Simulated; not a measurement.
## As (R-3m, 2 atoms in the cell): in-plane stress against strain, fitted and tested on a withheld row

The database entry behind the starting cell differs from later determinations by our own check (old inner coordinate), so it need not match the best structure at ambient conditions.

System: As (R-3m, 2 atoms in the cell), 2 As in the cell. From the study “As (R-3m, 2 atoms in the cell) under biaxial strain in the (0001) plane, that of a and b”.

Method: DFT PBEsol, scalar-relativistic, plane waves, PAW; PAW set soft_1. Settings shared by all rows: cutoff 420 eV, 15×15×15 k-mesh. The PAW files were made for PBE; the program adapts parts of them to the functional of the run, but their partial waves stay those of PBE, an approximation that was not tested in this session. Only the zone centre was solved, so an instability at another wavevector cannot show here.

Stress is positive in compression; energies are extrapolated to zero smearing, and E0 is that at rest; the edges not held and the atoms are relaxed in each cell; all runs use 15×15×15 k points and Methfessel-Paxton smearing of 0.2 eV.

Results; the value marked ? is withheld:

| strain (%) | in-plane stress (GPa) |
| --- | --- |
| -4 | 3.828 |
| -3 | ? |
| -2 | 2.881 |
| -1 | 1.665 |
| 0 | 0.007 |
| 1 | -1.635 |
| 2 | -3.182 |
| 3 | -4.635 |
| 4 | -5.991 |

**Question.** Fit the rows given and predict the in-plane stress at strain = -3 %.

**Law.** Hooke's law makes the stress proportional to the strain at first, and higher-order elasticity bends the line, so a cubic is fitted; stress is positive in compression. In symbols, σ = c0 + c1 x + c2 x² + c3 x³, x in %, with in-plane stress in GPa.

**Fit.** Least squares on 8 rows gives c0 = 0.093859, c1 = -1.61238, c2 = -0.071238 and c3 = 0.024348.

| strain (%) | computed | fit | computed − fit |
| --- | --- | --- | --- |
| -4 | 3.828 | 3.8453 | -0.0173 |
| -2 | 2.881 | 2.8389 | 0.0421 |
| -1 | 1.665 | 1.6107 | 0.0543 |
| 0 | 0.007 | 0.0939 | -0.0869 |
| 1 | -1.635 | -1.5654 | -0.0696 |
| 2 | -3.182 | -3.2211 | 0.0391 |
| 3 | -4.635 | -4.7270 | 0.0920 |
| 4 | -5.991 | -5.9372 | -0.0538 |

The slope at zero strain gives a biaxial modulus of −100 c1 = 161 GPa in the (0001) plane, that of a and b.

**Prediction.** At strain = -3 % the law predicts 3.6325 GPa. The computed value is 3.443 GPa, 0.1895 below the prediction (5.2 % of it). The row lies between fitted rows, so this is an interpolation. The miss is 3.1 times the rms residual of the fit, 0.0615.

Measured cost of this study's runs, whether or not they are used above (PBEsol, As, 2 atoms, k-mesh 15×15×15, cutoff 420 eV), all on 4 threads of Intel Xeon at 2.50GHz (Skylake/Cascade Lake), shared host:

| run | runs | wall time |
| --- | --- | --- |
| cell relaxation | 10 | 24 to 59 s each |
| DFPT phonons | 9 | 1.9 to 2.4 min each |

[Hosts, paths, dates, database ids (printed as entryN), source tags and the programs' standing remarks are cut or masked in the printed files.]
